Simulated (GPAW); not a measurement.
Two runs on Li3As (P6_3/mmc).

The database entry behind the starting cell is an old determination (1937), so it need not match the best structure at ambient conditions.

Symmetry: P6_3/mmc, No. 194, hexagonal system. The conventional cell has a = 4.387 Å, b = 4.387 Å, c = 7.810 Å, α = 90.00°, β = 90.00°, γ = 120.00°. Nearest to Li lie 3 As at 2.53 Å and 6 Li at 2.80 Å. Nearest to Li lie 4 Li at 2.39 to 2.80 Å and 4 As at 2.71 to 2.80 Å. Nearest to As lie 11 Li at 2.53 to 2.80 Å. Farther neighbours are not listed.

```xyz
8
Lattice="4.3870 0.0000 0.0000 -2.1935 3.7993 0.0000 0.0000 0.0000 7.8100" Properties=species:S:1:pos:R:3 pbc="T T T"
Li    0.0000    0.0000    1.9525
Li    0.0000    0.0000    5.8575
Li    0.0000    2.5328    4.6626
Li    2.1935    1.2664    0.7576
Li    0.0000    2.5328    7.0524
Li    2.1935    1.2664    3.1474
As    0.0000    2.5328    1.9525
As    2.1935    1.2664    5.8575
```

The cell and positions come from the Crystallography Open Database and are kept as given unless a step says otherwise.

The first (GPAW, G0W0 on LDA, PAW, 3×3×2 mesh, 203 bands, screening to 78 eV, Godby-Needs plasmon pole) moved the gap on the mesh from 0.81 eV to 1.40 eV.

**Question.** What gap does the second give (GPAW, G0W0 on LDA, PAW, 3×3×2 mesh, 203 bands, screening to 78 eV, full frequency, Hilbert transform)?

1.46 eV, that is +0.06 eV from the first. These two treatments agree here; that need not hold for other pole counts or grids.

These stock PAW sets were not made for GW; the filled d or f shell of As lies in the frozen core, which bears on start and correction.

In the G0W0 run levels were corrected at 2 k points alone, so a gap called «on the mesh» is the least over those, and an edge elsewhere would be missed.

Measured cost of this study's runs, whether or not they are used above (GPAW, LDA, Li3As, 8 atoms, cutoff 600 eV), all on 4 MPI ranks of Arm Neoverse V2, shared host:

| run | k-mesh | bands | screening cutoff | frequencies | wall time |
| --- | --- | --- | --- | --- | --- |
| SCF | 6×6×4 | – | – | – | 8.9 s |
| states at fixed density | 3×3×2 | 448 | – | – | 2.1 min |
| G0W0 | 3×3×2 | 203 | 78 eV | plasmon pole | 28 s |
| G0W0 | 3×3×2 | 203 | 78 eV | full frequency | 77 s |

Each time is that of one step. Some steps read the files of earlier runs, which need not all be listed here.

[Paths, hosts, dates, memory and timing lines, banners, echoed tables and standing remarks are left out of the program output.]

[Logs are printed without paths, hosts, clocks, repeated set-up lines and the standing remarks that a program may print on its own settings, such as how far it seeks lower states.]

[Runs of the session that timed out or met a known fault of the program may be left out.]

[Hosts, paths, dates, database ids (printed as entryN), source tags and the programs' standing remarks are cut or masked in the printed files.]
